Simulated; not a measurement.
# BaF2 (Frankdicksonite): what the settings do to the optical spectrum

Aim: to see which settings the spectrum of BaF2 (Frankdicksonite) depends on, and what each costs.

Calculated with an electronic-structure code; DFT, PBE, plane-wave PAW, default files, scalar-relativistic, independent-particle optical response without local fields.

## 1. Starting point

It takes space group Fm-3m (No. 225, cubic). The conventional cell has a = 6.200 Å, b = 6.200 Å, c = 6.200 Å, α = 90.00°, β = 90.00°, γ = 90.00°. Nearest to Ba lie 8 F at 2.68 Å. Nearest to F lie 4 Ba at 2.68 Å. Farther neighbours and most contacts between anions are not listed.

Coordinates:

```cif
data_structure
_symmetry_space_group_name_H-M 'P 1'
_symmetry_Int_Tables_number 1
_cell_length_a 4.3841
_cell_length_b 4.3841
_cell_length_c 4.3841
_cell_angle_alpha 60.000
_cell_angle_beta 60.000
_cell_angle_gamma 60.000
_cell_volume 59.58
loop_
_atom_site_label
_atom_site_type_symbol
_atom_site_fract_x
_atom_site_fract_y
_atom_site_fract_z
_atom_site_occupancy
Ba1 Ba 0.00000 0.00000 0.00000 1
F2 F 0.75000 0.75000 0.75000 1
F3 F 0.25000 0.25000 0.25000 1
```

## 2. Spectrum

The spectrum is a sum over vertical transitions between filled and empty bands at the fixed density, so many empty bands are needed.

input.yaml reads:

```yaml
crystal:
  lattice:
    - [0.0, 3.10005, 3.10005]
    - [3.10005, 0.0, 3.10005]
    - [3.10005, 3.10005, 0.0]
  atoms:
    - { symbol: Ba, position: [0.0, 0.0, 0.0] }
    - { symbol: F, position: [0.75, 0.75, 0.75] }
    - { symbol: F, position: [0.25, 0.25, 0.25] }
kpoints:
  mp_grid: { grid: [6, 6, 6] }
scf:
  occupations: { method: fixed }
hamiltonian:
  xc: pbe
  pseudopotentials: { kind: paw }
output:
  optics:
    e_range: [0, 22]
    de: 0.05
    sigma: 0.1
    nscf_kmesh: { grid: [10, 10, 10] }
    bands: { spectra_wanted_up_to: 22 }
```

Command:

```sh
dft run input.yaml --threads 4 --pin off --max-ram 8192MiB --backend cpu --events-out ev --progress --plain --runs-dir out
```

Numbers of over 12 decimals in the logs are rounded to 6 here.

Output:

```text
[...]
Crystal: 3 atoms, lattice volume = 59.585 Å³
Basis set: ecut = 420 eV, 1211 PW (Γ)
Bands: 16, of which v1, the nominal top of the filled ones, is band 12 counted from 1 (11 counted from 0)
[...]
Space group: Fm-3m (ITA 225), of the structure as read, at distance tolerance 3.9e-5 Å
k-points: 16 of 216
[...]
preconditioner: auto → none  [insulator: Δε(μ)=6.843 eV  Ē_g=16.739 eV  n_scr=14 (ndim 8)  ℏωp=23.6 eV  f_vac=0.138  ε∞_Penn≈3.0]
[...]
SCF 1 converged in 10 iterations: F = -7572.404309 eV  dr2 = 2.01e-14
[...]
SCF converged after 10 iterations
Free energy (F): -7572.404309 eV
[...]
Fermi energy:    3.108772 eV
[...]
(head of the table of spectra)
# eps_inf(xx yy zz) = 2.516060 2.516060 2.516060
# eps_inf_bands = all
# eps_inf_summed_bands(xx yy zz) = 2.449640 2.449640 2.449640
# eps_inf_completed(xx yy zz) = 2.516060 2.516060 2.516060
# k_sum = mesh_cells
# eps2_relative_error = 0.0022
# eps_inf_relative_error = 0.0038
# f_sum_n_eff(xx yy zz) = 14.824134 14.824134 14.824134 of n_electrons = 24.000000
# f_sum_n_eff_momentum_only(xx yy zz) = 12.794323 12.794323 12.794323
# n_bands = 42
# n_bands_set_by = photon_energy
# valid_up_to_ev = 30.496467
# evaluated_top_ev = 58.500000
# all_electron_strengths = true
# band_completion = completed
# lanczos_steps = 8
# wanted_up_to_ev = 22.000000
# change_inside_cells = 0.0003 (estimated)
```

The job ended after 8.6 s (4 threads of Arm Neoverse V1, shared host; peak memory 0.83 GiB; 32 s of CPU time).

Read-outs, printed or worked out from the files:

| Quantity | Value |
| --- | --- |
| electronic dielectric constant ε∞, mean over x, y and z (by symmetry where fewer were run) | 2.516 |
| absorption onset, first axis (α over 10⁴ cm⁻¹, or the direct gap if that lies higher) | 6.926 eV |
| main peak of Im epsilon, first axis | 19.58 eV |
| least direct gap on the mesh | 6.926 eV |
| bands summed | 42 |
| spectra valid up to | 30.50 eV |
| program's estimate of the k-sum error in Im epsilon | 0.22 % |
| electrons in the f-sum | 14.82 |

The Im ε, any direction has structure finer than the step of the table below, so its rows give means over 0.5 eV, whole bins alone (the curve runs from 0 to 22 eV). Peaks (eV: height): 9.85: 5.21, 11.85: 3.66, 12.75: 2.53, 15.70: 2.30, 17.65: 5.06, 18.30: 3.97, 19.60: 5.86.

Table of Im ε, any direction by photon energy; means over each step:

photon energy (eV), Im ε, any direction and a bar:
```
      6.5       0.00 
      7.0       0.13 #
      7.5       0.43 ###
      8.0       0.86 #####
      8.5       0.99 ######
      9.0       1.54 ##########
      9.5       3.30 #####################
     10.0       4.28 ###########################
     10.5       3.65 #######################
     11.0       2.27 ##############
     11.5       1.51 ##########
     12.0       2.60 #################
     12.5       1.96 #############
     13.0       1.87 ############
     13.5       1.10 #######
     14.0       0.57 ####
     14.5       0.48 ###
     15.0       0.64 ####
     15.5       1.74 ###########
     16.0       1.94 ############
     16.5       0.76 #####
     17.0       2.23 ##############
     17.5       4.70 ##############################
     18.0       3.29 #####################
     18.5       2.45 ################
     19.0       0.81 #####
     19.5       4.13 ##########################
     20.0       1.93 ############
     20.5       1.37 #########
     21.0       1.38 #########
     21.5       0.94 ######
```

## 3. Sum at the mesh points, 9×9×9

How good is the plain sum over mesh points?

Edit input.yaml of step 2 so:

```diff
@@ -21,3 +21,4 @@
     sigma: 0.1
-    nscf_kmesh: { grid: [10, 10, 10] }
+    nscf_kmesh: { grid: [9, 9, 9] }
+    kdotp_interpolation: "off"
     bands: { spectra_wanted_up_to: 22 }
```

Output:

```text
[...]
Crystal: 3 atoms, lattice volume = 59.585 Å³
Basis set: ecut = 420 eV, 1211 PW (Γ)
Bands: 16, of which v1, the nominal top of the filled ones, is band 12 counted from 1 (11 counted from 0)
[...]
k-points: 16 of 216
[...]
SCF 1 converged in 10 iterations: F = -7572.404309 eV  dr2 = 2.01e-14
[...]
SCF converged after 10 iterations
Free energy (F): -7572.404309 eV
[...]
Fermi energy:    3.108772 eV
[...]
(head of the table of spectra)
# eps_inf(xx yy zz) = 2.515903 2.515903 2.515903
# eps_inf_bands = all
# eps_inf_summed_bands(xx yy zz) = 2.449524 2.449524 2.449524
# eps_inf_completed(xx yy zz) = 2.515903 2.515903 2.515903
# k_sum = mesh_points (output.optics.kdotp_interpolation: off)
# eps_inf_relative_error = 0.0056
# f_sum_n_eff(xx yy zz) = 14.824562 14.824562 14.824562 of n_electrons = 24.000000
# f_sum_n_eff_momentum_only(xx yy zz) = 12.794071 12.794071 12.794071
# n_bands = 42
# n_bands_set_by = photon_energy
# valid_up_to_ev = 30.512951
# evaluated_top_ev = 58.450000
# all_electron_strengths = true
# band_completion = completed
# lanczos_steps = 9
# wanted_up_to_ev = 22.000000
```

Run time: 3.6 s. Hardware: 4 threads; peak memory 0.37 GiB.

This step gave:

```
spectra valid up to : 30.51 eV
```

The sum runs over mesh points 0.20 Å⁻¹ apart with no interpolation, so peaks are partly noise of the mesh and static values carry its error.

The Im ε has structure finer than the step of the table below, so its rows give means over 0.5 eV, whole bins alone (the curve runs from 0 to 22 eV). Peaks (eV: height): base run 9.85: 5.21, 11.85: 3.66, 12.75: 2.53, 15.70: 2.30, 17.65: 5.06, 18.30: 3.97, 19.60: 5.86; sum at the mesh points, 9×9×9 9.90: 5.07, 10.35: 4.49, 11.85: 3.68, 12.75: 2.76, 16.05: 2.48, 17.60: 5.24, 19.60: 6.01.

The runs together. The Im ε by photon energy; means over each step:

```csv
photon energy (eV),base run,"sum at the mesh points, 9×9×9"
6.5,2.7e-5,2.0e-4
7.0,0.133,0.143
7.5,0.427,0.388
8.0,0.861,0.857
8.5,0.993,1.01
9.0,1.54,1.58
9.5,3.30,3.35
10.0,4.28,4.12
10.5,3.65,3.72
11.0,2.27,2.29
11.5,1.51,1.52
12.0,2.60,2.59
12.5,1.96,2.00
13.0,1.87,1.84
13.5,1.10,1.11
14.0,0.572,0.601
14.5,0.481,0.432
15.0,0.643,0.618
15.5,1.74,1.80
16.0,1.94,1.98
16.5,0.762,0.735
17.0,2.23,2.19
17.5,4.70,4.71
18.0,3.29,3.32
18.5,2.45,2.41
19.0,0.814,0.824
19.5,4.13,4.14
20.0,1.93,1.91
20.5,1.37,1.41
21.0,1.38,1.31
21.5,0.935,1.02
```

ε∞ stays at 2.52 and the least direct gap stays at 6.93 eV, in 42 % of the base run's time.

## 4. Norm-conserving files

Against step 2, at the same geometry, the potentials and the cutoff change.

Another family of potentials for the same physics.

This step: DFT, PBE, plane waves, norm-conserving files, scalar-relativistic, independent-particle optical response without local fields.

input.yaml, the sections that differ from step 3:

```yaml
hamiltonian:
  xc: pbe
  pseudopotentials: { kind: nc }
output:
  optics:
    e_range: [0, 22]
    de: 0.05
    sigma: 0.1
    nscf_kmesh: { grid: [10, 10, 10] }
    bands: { spectra_wanted_up_to: 22 }
# crystal, kpoints, scf: as in step 3
```

The cutoff isn't typed and follows the default for these files.

Output:

```text
[...]
Crystal: 3 atoms, lattice volume = 59.585 Å³
Basis set: ecut = 1320 eV, 6423 PW (Γ)
Bands: 16, of which v1, the nominal top of the filled ones, is band 12 counted from 1 (11 counted from 0)
[...]
k-points: 16 of 216
[...]
SCF 1 converged in 8 iterations: F = -2134.858437 eV  dr2 = 2.86e-10
[...]
SCF converged after 8 iterations
Free energy (F): -2134.858437 eV
[...]
Fermi energy:    3.159334 eV
[...]
(head of the table of spectra)
# eps_inf(xx yy zz) = 2.529823 2.529823 2.529823
# eps_inf_bands = all
# eps_inf_summed_bands(xx yy zz) = 2.468359 2.468359 2.468359
# eps_inf_completed(xx yy zz) = 2.529823 2.529823 2.529823
# k_sum = mesh_cells
# eps2_relative_error = 0.0021
# eps_inf_relative_error = 0.0039
# f_sum_n_eff(xx yy zz) = 15.262590 15.262590 15.262590 of n_electrons = 24.000000
# f_sum_n_eff_momentum_only(xx yy zz) = 14.648961 14.648961 14.648961
# n_bands = 43
# n_bands_set_by = photon_energy
# valid_up_to_ev = 31.105518
# evaluated_top_ev = 58.600000
# band_completion = completed
# lanczos_steps = 14
# wanted_up_to_ev = 22.000000
# change_inside_cells = 0.0002 (estimated)
```

It took 32 s on 4 threads; peak memory 1.3 GiB; 2.1 min of CPU time.

Numbers from this step:

```
electronic dielectric constant ε∞, mean over x, y and z (by symmetry where fewer were run) : 2.530
absorption onset, first axis (α over 10⁴ cm⁻¹, or the direct gap if that lies higher)      : 6.915 eV
main peak of Im epsilon, first axis                                                        : 19.59 eV
least direct gap on the mesh                                                               : 6.915 eV
bands summed                                                                               : 43
spectra valid up to                                                                        : 31.11 eV
program's estimate of the k-sum error in Im epsilon                                        : 0.21 %
electrons in the f-sum                                                                     : 15.26
```

The Im ε has structure finer than the step of the table below, so its rows give means over 0.5 eV, whole bins alone (the curve runs from 0 to 22 eV). Peaks (eV: height): base run 9.85: 5.21, 11.85: 3.66, 12.75: 2.53, 15.70: 2.30, 17.65: 5.06, 18.30: 3.97, 19.60: 5.86; norm-conserving files 9.85: 5.20, 11.85: 3.65, 12.70: 2.58, 15.70: 2.35, 17.65: 5.23, 18.30: 4.12, 19.60: 6.10.

The runs together. Im ε against photon energy; means over each step:

```csv
photon energy (eV),base run,norm-conserving files
6.5,2.7e-5,4.3e-5
7.0,0.133,0.139
7.5,0.427,0.429
8.0,0.861,0.860
8.5,0.993,0.990
9.0,1.54,1.54
9.5,3.30,3.33
10.0,4.28,4.26
10.5,3.65,3.66
11.0,2.27,2.27
11.5,1.51,1.52
12.0,2.60,2.58
12.5,1.96,2.06
13.0,1.87,1.86
13.5,1.10,1.06
14.0,0.572,0.540
14.5,0.481,0.453
15.0,0.643,0.647
15.5,1.74,1.77
16.0,1.94,1.98
16.5,0.762,0.769
17.0,2.23,2.25
17.5,4.70,4.85
18.0,3.29,3.40
18.5,2.45,2.55
19.0,0.814,0.834
19.5,4.13,4.27
20.0,1.93,2.03
20.5,1.37,1.41
21.0,1.38,1.40
21.5,0.935,0.933
```

ε∞ goes from 2.52 to 2.53, the least direct gap hardly moves (6.926 to 6.915 eV), the onset hardly moves (6.926 to 6.915 eV) and the main peak stays at 19.6 eV, at 3.7 times the base run's time.

## 5. All-electron LAPW

An all-electron basis checks the pseudopotential approximation; it sums at mesh points, without interpolation.

This step: DFT, PBE, all-electron LAPW, scalar-relativistic, independent-particle optical response without local fields.

Edit input.yaml of step 4 so:

```diff
@@ -15,3 +15,3 @@
   xc: pbe
-  pseudopotentials: { kind: nc }
+  pseudopotentials: { kind: all_electron, lapw: {} }
 output:
```

Output:

```text
[...]
Crystal: 3 atoms, lattice volume = 59.585 Å³
Basis set: ecut = 254.036150 eV, 537 PW (Γ), exchange–correlation at level 2
Bands: 26, of which v1, the nominal top of the filled ones, is band 21 counted from 1 (20 counted from 0)
[...]
k-points: 16 of 216
[...]
SCF 1 converged in 10 iterations: F = -226815.991298 eV  dr2 = 1.12e-13
[...]
SCF converged after 10 iterations
Free energy (F): -226815.991298 eV
[...]
Fermi energy:    5.064968 eV
[...]
(head of the table of spectra)
# eps_inf(xx yy zz) = 2.501951 2.501951 2.501951
# eps_inf_bands = summed_not_served
# eps_inf_summed_bands(xx yy zz) = 2.501951 2.501951 2.501951
# eps_inf_relative_error = 0.0043
# f_sum_n_eff(xx yy zz) = 26.002541 26.002541 26.002541 of n_electrons = 42.000000
# n_bands = 60
# n_bands_set_by = photon_energy
# valid_up_to_ev = 36.510280
# loss_band_truncation_warned_of = loss_summed_bands_xx loss_summed_bands_yy loss_summed_bands_zz
# evaluated_top_ev = 272.400000
```

The job ended after 12 s (4 threads; peak memory 0.45 GiB).

Numbers from this step:

```
electronic dielectric constant ε∞, mean over x, y and z (by symmetry where fewer were run) : 2.502
least direct gap on the mesh                                                               : 6.922 eV
bands summed                                                                               : 60
spectra valid up to                                                                        : 36.51 eV
electrons in the f-sum                                                                     : 26.00
```

The sum runs over mesh points 0.18 Å⁻¹ apart with no interpolation, so peaks are partly noise of the mesh and static values carry its error.

The Im ε has structure finer than the step of the table below, so its rows give means over 0.5 eV, whole bins alone (the curve runs from 0 to 22 eV). Peaks (eV: height): base run 9.85: 5.21, 11.85: 3.66, 12.75: 2.53, 15.70: 2.30, 17.65: 5.06, 18.30: 3.97, 19.60: 5.86; all-electron LAPW 9.75: 5.16, 10.55: 4.11, 11.80: 3.54, 12.65: 2.49, 17.50: 5.23, 18.30: 4.30, 19.60: 5.99.

The runs together. The Im ε by photon energy; means over each step:

```csv
photon energy (eV),base run,all-electron LAPW
6.5,2.7e-5,1.8e-4
7.0,0.133,0.164
7.5,0.427,0.439
8.0,0.861,0.843
8.5,0.993,0.984
9.0,1.54,1.53
9.5,3.30,3.35
10.0,4.28,4.28
10.5,3.65,3.66
11.0,2.27,2.26
11.5,1.51,1.50
12.0,2.60,2.59
12.5,1.96,1.96
13.0,1.87,1.86
13.5,1.10,1.09
14.0,0.572,0.546
14.5,0.481,0.502
15.0,0.643,0.608
15.5,1.74,1.76
16.0,1.94,2.00
16.5,0.762,0.722
17.0,2.23,2.24
17.5,4.70,4.65
18.0,3.29,3.26
18.5,2.45,2.51
19.0,0.814,0.820
19.5,4.13,4.11
20.0,1.93,1.94
20.5,1.37,1.36
21.0,1.38,1.40
21.5,0.935,0.884
```

ε∞ goes from 2.52 to 2.50 and the least direct gap hardly moves (6.926 to 6.922 eV), at 1.4 times the base run's time. This run lacks the estimate for the higher bands; the summed bands alone gave 2.45 in the other. Part of this change is the error of a sum at mesh points without interpolation, not the method.

## 6. The ladder

Times are for 4 threads of Arm Neoverse V1, shared host. Results by setting:

```csv
no.,run,"electronic dielectric constant ε∞, mean over x, y and z (by symmetry where fewer were run)",least direct gap on the mesh (eV),time,memory (GiB)
1,spectrum,2.516,6.926,8.6 s,0.83
2,"sum at the mesh points, 9×9×9 (k not converged)",2.516,6.926,3.6 s,0.37
3,norm-conserving files,2.530,6.915,32 s,1.3
4,all-electron LAPW (k not converged),2.502,6.922,12 s,0.45
```

## 7. Summary of results

| Item | Value |
| --- | --- |
| electronic dielectric constant ε∞, mean over x, y and z (by symmetry where fewer were run) (independent particles) | 2.52 |
| absorption onset, first axis (α over 10⁴ cm⁻¹, or the direct gap if that lies higher) | 6.93 eV |
| main peak of Im epsilon, first axis | 19.6 eV |

**Reading.** ε∞ moves most in “all-electron LAPW, against the summed bands alone” (+2 %, partly through the sum over k). It changes by under 1 % in “norm-conserving files” and “sum at the mesh points, 9×9×9”. Absorption passes 10⁴ cm⁻¹ from the direct gap on, 6.93 eV, in the ultraviolet, so the visible is passed. Excitons and phonon-assisted transitions are missing, and so are local fields; PBE gaps are as a rule too small, which pulls the onset down and ε∞ up. In the base run ε includes the program's bounded estimate of what the bands above those summed add. Spin-orbit coupling is left out although heavy atoms are present.

[Logs are printed without paths, hosts, clocks, repeated set-up lines and the standing remarks that a program may print on its own settings, such as how far it seeks lower states.]

[Hosts, paths, dates, database ids (printed as entryN), source tags and the programs' standing remarks are cut or masked in the printed files.]
